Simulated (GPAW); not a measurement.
# Core-hole calculation of the S K edge in TaS2 (R-3m), part 2 of 3

Aim: the near-edge shape at the S K edge of TaS2 (R-3m), and what the core hole does to it.

GPAW 26.7.0; X-ray absorption from dipole matrix elements to empty bands, plane-wave PAW LDA.

So far. Step 2 (The field without a hole): The mesh shows no gap, so the system is treated as a metal and the core electron is put at the Fermi level (neutral cell). Step 3 (Spectrum without a core hole, S atom 2): Main maxima below 24 eV (height): 1.1 eV (1.22), 4.1 eV (1.61), 7.0 eV (1.21), 11.2 eV (1.36), 17.1 eV (0.90) and 21.9 eV (0.91).

The database entry behind the starting cell has ideal inner coordinates that were not refined, so it need not match the best structure at ambient conditions.

## (5) Spectrum with XCH, S atom 2

The holes are 5.8 Å apart. In GPAW the data set carries the hole's charge, so charge=0 means a charged cell and charge=-1 a neutral one. The excited electron is kept in the cell, where it fills the lowest empty states and screens the hole. After the field has converged, empty bands are computed with the density fixed and the dipole matrix elements are summed.

xas.py

```python
import numpy as np
from ase import Atoms
from ase.parallel import parprint, paropen
from gpaw import GPAW, PW, FermiDirac, Mixer, MixerDif, setup_paths
from gpaw.test import gen
setup_paths.insert(0, '.')
gen('S', name='fch1s', xcname='LDA', corehole=(1, 0, 1), write_xml=True)
from gpaw.mpi import world
world.barrier()

atoms = Atoms('Ta3S6',
    cell=[[-4.98, -2.87520434, 0],
     [4.98, -2.87520434, 0],
     [1.66, 0.95840145, 6.09666667]],
    scaled_positions=[[0, 0, 0],
     [0.66666667, 0.33333333, 0],
     [0.33333333, 0.66666667, 0],
     [0.75, 0, 0.25],
     [0.41666667, 0.33333333, 0.25],
     [0.08333333, 0.66666667, 0.25],
     [0.25, 0, 0.75],
     [0.91666667, 0.33333333, 0.75],
     [0.58333333, 0.66666667, 0.75]],
    pbc=True)
atoms.calc = calc = GPAW(legacy_gpaw=True, mode=PW(430, force_complex_dtype=True), xc='LDA', setups={3: 'fch1s'},
    kpts={'size': (4, 4, 4), 'gamma': True}, occupations=FermiDirac(0.1),
    charge=-1, mixer=Mixer(0.1, 5, 50), maxiter=150,
    convergence={'density': 0.0001, 'eigenstates': 1e-6}, txt='scf.txt')
energy = atoms.get_potential_energy() + calc.get_reference_energy()
ef = calc.get_fermi_level()
out = dict(energy=energy, fermi=ef, forces=atoms.get_forces().tolist())
parprint(f'all-electron energy {energy:.4f} eV, Fermi level {ef:.4f} eV')
ev = np.array([[calc.get_eigenvalues(k, s) for k in range(len(calc.get_ibz_k_points()))] for s in range(calc.get_number_of_spins())])
out['homo'], out['lumo'], out['counts'] = ev[ev < ef].max(), ev[ev > ef].min(), sorted(set((ev < ef).sum((0, 2)).tolist()))
out['filled'] = (ev[:, 0] < ef).sum(1).tolist()

from ase.units import Ha
from gpaw.xas import dipole_matrix_elements
nb = int(calc.get_number_of_electrons() / 2) + 122
top, nb = nb, nb + 8 + nb // 12
nscf = calc.fixed_density(kpts={'size': (5, 5, 4), 'gamma': True}, nbands=nb,
    convergence={'bands': top, 'eigenstates': 5e-3}, maxiter=60, txt='nscf.txt')
cell = atoms.cell.array
ops = [cell.T @ U.T @ np.linalg.inv(cell.T) for U in nscf.wfs.kd.symmetry.op_scc]
E = np.arange(-6, 34, 0.1)
fwhm = np.interp(E, [4, 25], [0.9, 3.5])
Y, X, zero, highest = 0, 0, 1e9, 1e9
for spin in range(nscf.get_number_of_spins()):
    wfs = nscf.wfs
    mine = wfs.bd.get_slice()  # this rank's bands
    A = dipole_matrix_elements(wfs.setups[3])
    eps = np.zeros((wfs.kd.nibzkpts, nb))
    d = np.zeros((3, A.shape[1], wfs.kd.nibzkpts, nb), complex)
    for kpt in wfs.kpt_u:
        if kpt.s == spin and 3 in kpt.P_ani:
            eps[kpt.k, mine] = kpt.eps_n * Ha
            d[:, :, kpt.k, mine] = (kpt.weight * wfs.nspins / 2) ** 0.5 * np.inner(A, kpt.P_ani[3])
    world.sum(eps)
    world.sum(d)
    T = np.einsum('amkn,bmkn->abkn', d, d.conj()).real
    T = sum(np.einsum('ai,ijkn,bj->abkn', R, T, R) for R in ops) / len(ops)
    empty = eps > ef
    zero, highest = min(zero, eps[empty].min()), min(highest, eps[:, top - 1].min())
    lines = [(eps, T, empty)] if spin == 0 else lines + [(eps, T, empty)]
for eps, T, empty in lines:
    f = np.einsum('aakn->akn', T).reshape(3, -1)
    x = eps.ravel() - zero
    w = np.interp(x, E, fwhm) / 2.35482
    g = np.exp(-0.5 * ((E[:, None] - x) / w) ** 2) / (w * (2 * np.pi) ** 0.5)
    Y = Y + (f * empty.ravel()) @ g.T
    X = X + (f * ~empty.ravel()) @ g.T
out.update(E=E.round(2).tolist(), xas=Y.tolist(), xes=X.tolist(), zero=zero, valid=highest - zero, nk=len(eps), nb=nb)
for i in range(0, len(E), 10):
    parprint(f'{E[i]:7.2f}', *(f'{v:10.3e}' for v in Y[:, i]))
import json
with paropen('out.json', 'w') as f:
    json.dump(out, f)
```

Launch:

```console
$ OMP_NUM_THREADS=1 mpirun -n 4 gpaw python xas.py
```

Numbers of over 12 decimals in the logs are rounded to 6 here.

What it wrote:

```text
Input parameters:
  charge: -1
  convergence: {density: 0.0001,
                eigenstates: 1e-06}
  kpts: {gamma: True,
         size: (4, 4, 4)}
  maxiter: 150
  mixer: {backend: pulay,
          beta: 0.1,
          method: separate,
          nmaxold: 5,
          weight: 50}
  mode: {ecut: 430.0,
         force_complex_dtype: True,
         name: pw}
  occupations: {fixmagmom: False,
                name: fermi-dirac,
                width: 0.1}
  setups: {3: fch1s}

Initialize ...

[... PAW data sets ...]

Reference energy: -1334229.432540  # eV

Spin-paired calculation

[... convergence settings ...]
Symmetries present (total): 1
  [... symmetry matrices ...]

64 k-points: 4 x 4 x 4 Monkhorst-Pack grid + [1/8,1/8,1/8]
36 k-points in the irreducible part of the Brillouin zone
       k-points in crystal coordinates                weights
   0:     0.00000000    0.00000000    0.00000000          1/64
   1:     0.00000000    0.00000000    0.25000000          2/64
   2:     0.00000000    0.00000000    0.50000000          1/64
   3:     0.00000000    0.25000000   -0.25000000          2/64
   4:     0.00000000    0.25000000    0.00000000          2/64
   5:     0.00000000    0.25000000    0.25000000          2/64
   6:     0.00000000    0.25000000    0.50000000          2/64
   7:     0.00000000    0.50000000    0.00000000          1/64
   8:     0.00000000    0.50000000    0.25000000          2/64
   9:     0.00000000    0.50000000    0.50000000          1/64
          ...
  35:     0.50000000    0.50000000    0.50000000          1/64

Wave functions: Plane wave expansion
  Cutoff energy: 430.000 eV
  Number of coefficients (min, max): 3514, 3554
  Pulay-stress correction: 0.000000 eV/Ang^3 (de/decut=0.000000)
  Using FFTW library
  Wavefunction extrapolation:
    Improved wavefunction reuse through dual PAW basis

Occupation numbers: Fermi-Dirac:
  width: 0.1000  # eV

Eigensolver
   Davidson(niter=2)

Densities:
  Coarse grid: 28*28*32 grid
  Fine grid: 56*56*64 grid
  Total Charge: 0.000000

Density mixing:
  Method: separate
  Backend: pulay
  Linear mixing parameter: 0.1
  old densities: 5
  Width of damping distribution: 1.1
  Damping of long wavelength oscillations: 50

[... Hamiltonian set-up ...]
Number of atoms: 9
Number of atomic orbitals: 63
Number of bands in calculation: 50
Number of valence electrons: 76
Bands to converge: occupied

... initialized

Initializing position-dependent things.

Density initialized from atomic densities
Creating initial wave functions:
  50 bands from LCAO basis set

                 S
           S       S

        S       S       S
                 Ta
           Ta      Ta

Atomic positions and initial magnetic moments

Positions:
   0 Ta     0.000000    0.000000    0.000000    ( 0.0000,  0.0000,  0.0000)
   1 Ta    -1.660000   -2.875204    0.000000    ( 0.0000,  0.0000,  0.0000)
   2 Ta     1.660000   -2.875204    0.000000    ( 0.0000,  0.0000,  0.0000)
   3 S     -3.320000   -1.916803    1.524167    ( 0.0000,  0.0000,  0.0000)
   4 S     -0.000000   -1.916803    1.524167    ( 0.0000,  0.0000,  0.0000)
   5 S      3.320000   -1.916803    1.524167    ( 0.0000,  0.0000,  0.0000)
   6 S     -0.000000    0.000000    4.572500    ( 0.0000,  0.0000,  0.0000)
   7 S     -1.660000   -2.875204    4.572500    ( 0.0000,  0.0000,  0.0000)
   8 S      1.660000   -2.875204    4.572500    ( 0.0000,  0.0000,  0.0000)

Unit cell:
           periodic     x           y           z      points  spacing
  1. axis:    yes   -4.980000   -2.875204    0.000000    28     0.1716
  2. axis:    yes    4.980000   -2.875204    0.000000    28     0.1779
  3. axis:    yes    1.660000    0.958401    6.096667    32     0.1905

  Lengths:   5.750409   5.750409   6.390890
  Angles:   81.375178 107.453241 120.000000

Effective grid spacing dv^(1/3) = 0.1909

iter:   1   -85.221539
iter:   2   -84.150001   -0.67  -1.20
iter:   3   -82.472174   -1.06  -1.25
iter:   4   -82.330904   -1.90  -1.42
iter:   5   -82.298100   -1.57  -1.52
iter:   6   -82.297131c  -2.09  -1.93
iter:   7   -82.237989   -2.38  -2.14
iter:   8   -82.237374   -3.50  -2.38
iter:   9   -82.229107c  -3.21  -2.47
iter:  10   -82.228324c  -4.19  -2.90
iter:  11   -82.228010c  -4.54  -3.01
iter:  12   -82.227984c  -5.45  -3.27
iter:  13   -82.227986c  -5.74  -3.40
iter:  14   -82.227987c  -6.07c -3.73
iter:  15   -82.227985c  -6.78c -4.00
iter:  16   -82.227981c  -6.95c -4.09c

Converged after 16 iterations.

Dipole moment: (-0.148320, -0.085633, -0.256247) |e|*Ang

Energy contributions relative to reference atoms: (reference = -1334229.432540)

Kinetic:        +75.077922
Potential:      -81.309599
External:        +0.000000
XC:             -74.995456
Entropy (-ST):   -0.145621
Local:           -0.928037
SIC:             +0.000000
--------------------------
Free energy:    -82.300791
Extrapolated:   -82.227981

Showing only first 2 kpts
 Kpt  Band  Eigenvalues  Occupancy
  0    36      7.46010    1.69602
  0    37      7.60758    1.12157
  0    38      7.60831    1.11793
  0    39      8.80664    0.00002

  1    36      7.62003    1.05983
  1    37      7.62022    1.05891
  1    38      7.99033    0.05407
[...]
Fermi level: 7.63201

No gap
No difference between direct/indirect transitions

Forces in eV/Ang:
  0 Ta   -0.83806   -0.48385   -0.48864
  1 Ta    0.82889   -0.47553   -0.48733
  2 Ta    0.00262    0.95561   -0.48732
  3 S    -0.00273   -0.00157    1.07055
  4 S     0.00450   -0.00428    0.09015
  5 S    -0.00145    0.00604    0.09015
  6 S     0.12905    0.07450    0.07442
  7 S     0.02266   -0.18096    0.06610
  8 S    -0.14539    0.11010    0.06610
Scalar-relativistic atomic LDA calculation for S (Sulfur, Z=16)
Core hole in 1s state (1s occupation: 1.0)
450 radial gridpoints.
|------------------------------------------------|
|------------------------------------------------|
[... the atom generator's iteration count ...]

Energy contributions:
-------------------------
Kinetic:     +307.027779
XC:           -20.036781
Potential:   -593.463960
-------------------------
Total:       -306.472962

state      eigenvalue         ekin         rmax
-----------------------------------------------
1s^1.0 :   -94.587655   125.271961        0.063
2s^2.0 :    -9.346963    20.537295        0.374
2p^6.0 :    -7.528664    20.376522        0.303
3s^2.0 :    -1.141348     3.532854        1.290
3p^4.0 :    -0.722112     2.839097        1.384
-----------------------------------------------
(units: Bohr and Hartree)

Generating PAW setup
Kinetic energy of the core from tauc = 289.375410
Cutoffs:
rc(s)=1.840
rc(p)=1.850
rc(d)=1.700
rc(vbar)=1.720
rc(comp)=1.430
rc(nct)=1.850

Kinetic energy of the core states: 288.605682
Charge: 1.0
Core electrons: 9.0
Valence electrons: 6.0
Pseudo-core charge: 0.024693
Shape function alpha=4.890
Pseudo-electron charge 6.344591
state    eigenvalue         norm
--------------------------------
3s(2) :    -1.141348     1.235204
*s    :    -0.141348
3p(4) :    -0.722112     0.962372
*p    :     0.277888
*d    :     0.000000
--------------------------------

Diagonalizing with gridspacing h=0.050

state   all-electron     PAW
-------------------------------
3s:      -1.141348    -1.142157
3p:      -0.722112    -0.722797
*d:                   -0.153507
*f:                   -0.016109
-------------------------------
all-electron energy -1334311.6605 eV, Fermi level 7.6320 eV
[...]
31.00  2.244e-06  2.230e-06  2.907e-06
  32.00  2.316e-06  2.307e-06  3.386e-06
  33.00  2.409e-06  2.416e-06  3.701e-06
```

Wall time 83 s (4 MPI ranks of Intel Xeon 6975P-C (Granite Rapids), shared host); peak memory 0.5 GiB; 5.5 min of CPU time.

The S K spectrum, S atom 2, excited-electron core hole (neutral cell) (energy from the lowest empty level; intensity scaled to a mean of 1 over the first 20 eV; polarised curves are means over the symmetry-equivalent atoms):

| E (eV) | isotropic | ε ⊥ c | ε ∥ c |
| --- | --- | --- | --- |
| -2.0 | 0.00 | 0.00 | 0.00 |
| -1.0 | 0.00 | 0.00 | 0.01 |
| 0.0 | 0.52 | 0.55 | 0.46 |
| 1.0 | 1.10 | 1.16 | 0.98 |
| 2.0 | 0.76 | 0.70 | 0.86 |
| 3.0 | 1.08 | 1.36 | 0.53 |
| 4.0 | 1.49 | 1.68 | 1.10 |
| 5.0 | 0.85 | 0.47 | 1.60 |
| 6.0 | 1.06 | 0.81 | 1.56 |
| 7.0 | 0.99 | 0.95 | 1.08 |
| 8.0 | 1.09 | 1.00 | 1.27 |
| 9.0 | 1.35 | 1.30 | 1.47 |
| 10.0 | 1.39 | 1.49 | 1.20 |
| 11.0 | 1.24 | 1.36 | 0.99 |
| 12.0 | 1.02 | 1.09 | 0.89 |
| 13.0 | 0.79 | 0.83 | 0.72 |
| 14.0 | 0.68 | 0.71 | 0.62 |
| 15.0 | 0.75 | 0.75 | 0.75 |
| 16.0 | 0.88 | 0.87 | 0.90 |
| 17.0 | 0.91 | 0.93 | 0.85 |
| 18.0 | 0.86 | 0.90 | 0.78 |
| 19.0 | 0.87 | 0.87 | 0.87 |
| 20.0 | 0.91 | 0.88 | 0.96 |
| 21.0 | 0.93 | 0.91 | 0.99 |
| 22.0 | 0.94 | 0.94 | 0.93 |
| 23.0 | 0.88 | 0.93 | 0.79 |
| 24.0 | 0.78 | 0.85 | 0.64 |
| 25.0 | 0.69 | 0.75 | 0.57 |
| 26.0 | 0.67 | 0.71 | 0.60 |
| 27.0 | 0.71 | 0.73 | 0.67 |
| 28.0 | 0.77 | 0.77 | 0.76 |
| 29.0 | 0.83 | 0.81 | 0.85 |
| 30.0 | 0.89 | 0.85 | 0.97 |
| 31.0 | 0.96 | 0.87 | 1.13 |
| 32.0 | 1.04 | 0.90 | 1.32 |

Main maxima below 24 eV (height): 1.1 eV (1.10), 3.6 eV (1.79), 6.4 eV (1.17), 9.8 eV (1.40), 16.6 eV (0.91) and 21.6 eV (0.94). 

The total-energy difference is 2473.55 eV. One term is added: -16.82 eV, since the hole is spin-paired here and a spin-polarised one costs that much less in the free atom (computed apart). The photon energy is then 2456.73 eV. The functional leaves an error in such absolute values: in the free atom LDA prices this hole 9.1 eV below PBE (computed apart), and PBE is itself good to a few eV.

## (6) Cell without a hole, the energy reference

The cell and mesh change for the next run, so it gets a reference energy of its own.

scf.py

```python
import numpy as np
from ase import Atoms
from ase.parallel import parprint, paropen
from gpaw import GPAW, PW, FermiDirac, Mixer, MixerDif, setup_paths
from gpaw.test import gen
setup_paths.insert(0, '.')
gen('S', name='nch1s', xcname='LDA', corehole=(1, 0, 0), write_xml=True)
from gpaw.mpi import world
world.barrier()

atoms = Atoms('TaS2',
    cell=[[3.32, 0, 0],
     [-1.66, -2.87520434, 0],
     [0, 1.91680289, -6.09666667]],
    scaled_positions=[[0, 0, 0],
     [0.25, 0.5, 0.75],
     [0.75, 0.5, 0.25]],
    pbc=True)
atoms.calc = calc = GPAW(legacy_gpaw=True, mode=PW(430, force_complex_dtype=True), xc='LDA', setups={1: 'nch1s'},
    kpts={'size': (7, 7, 7), 'gamma': True}, occupations=FermiDirac(0.1),
    charge=0, mixer=Mixer(0.1, 5, 50), maxiter=150,
    convergence={'density': 0.0001, 'eigenstates': 1e-6}, txt='scf.txt')
energy = atoms.get_potential_energy() + calc.get_reference_energy()
ef = calc.get_fermi_level()
out = dict(energy=energy, fermi=ef, forces=atoms.get_forces().tolist())
parprint(f'all-electron energy {energy:.4f} eV, Fermi level {ef:.4f} eV')
ev = np.array([[calc.get_eigenvalues(k, s) for k in range(len(calc.get_ibz_k_points()))] for s in range(calc.get_number_of_spins())])
out['homo'], out['lumo'], out['counts'] = ev[ev < ef].max(), ev[ev > ef].min(), sorted(set((ev < ef).sum((0, 2)).tolist()))
out['filled'] = (ev[:, 0] < ef).sum(1).tolist()
import json
with paropen('out.json', 'w') as f:
    json.dump(out, f)
```

Launch:

```console
$ OMP_NUM_THREADS=1 mpirun -n 4 gpaw python scf.py
```

What it wrote:

```text
Input parameters:
  convergence: {density: 0.0001,
                eigenstates: 1e-06}
  kpts: {gamma: True,
         size: (7, 7, 7)}
  maxiter: 150
  mixer: {backend: pulay,
          beta: 0.1,
          method: separate,
          nmaxold: 5,
          weight: 50}
  mode: {ecut: 430.0,
         force_complex_dtype: True,
         name: pw}
  occupations: {fixmagmom: False,
                name: fermi-dirac,
[...]
3s(2) :    -0.634959     1.191395
*s    :     0.365041
3p(4) :    -0.261139     0.997058
*p    :     0.738861
*d    :     0.000000
--------------------------------

Diagonalizing with gridspacing h=0.050

state   all-electron     PAW
-------------------------------
3s:      -0.634959    -0.635587
3p:      -0.261139    -0.261554
*d:                    0.043150
*f:                    0.074695
-------------------------------
all-electron energy -445595.0195 eV, Fermi level 7.4247 eV
[key lines of the parts left out:]
Converged after 16 iterations.
Dipole moment: (-0.000000, 0.000000, -0.000000) |e|*Ang
Free energy:    -23.565226
Fermi level: 7.42466
```

Elapsed: 7.7 s, on 4 MPI ranks; peak memory 0.19 GiB; 30 s of CPU time.

(Part 2 of 3 ends here.)

[Banner, clock and machine lines of the logs are left out without a mark of their own.]

[Logs are printed without paths, hosts, clocks, repeated set-up lines and the standing remarks that a program may print on its own settings, such as how far it seeks lower states.]

[Hosts, paths, dates, database ids (printed as entryN), source tags and the programs' standing remarks are cut or masked in the printed files.]

[Lists of maxima count a maximum above −3 eV only where it reaches 4 % of the highest in the window and stands out from its surroundings by 2 % of it (1.5 % where it reaches 55 %); shoulders and weaker maxima are passed over, and of the rest the first, up to two pre-edge ones and the few strongest are named.]
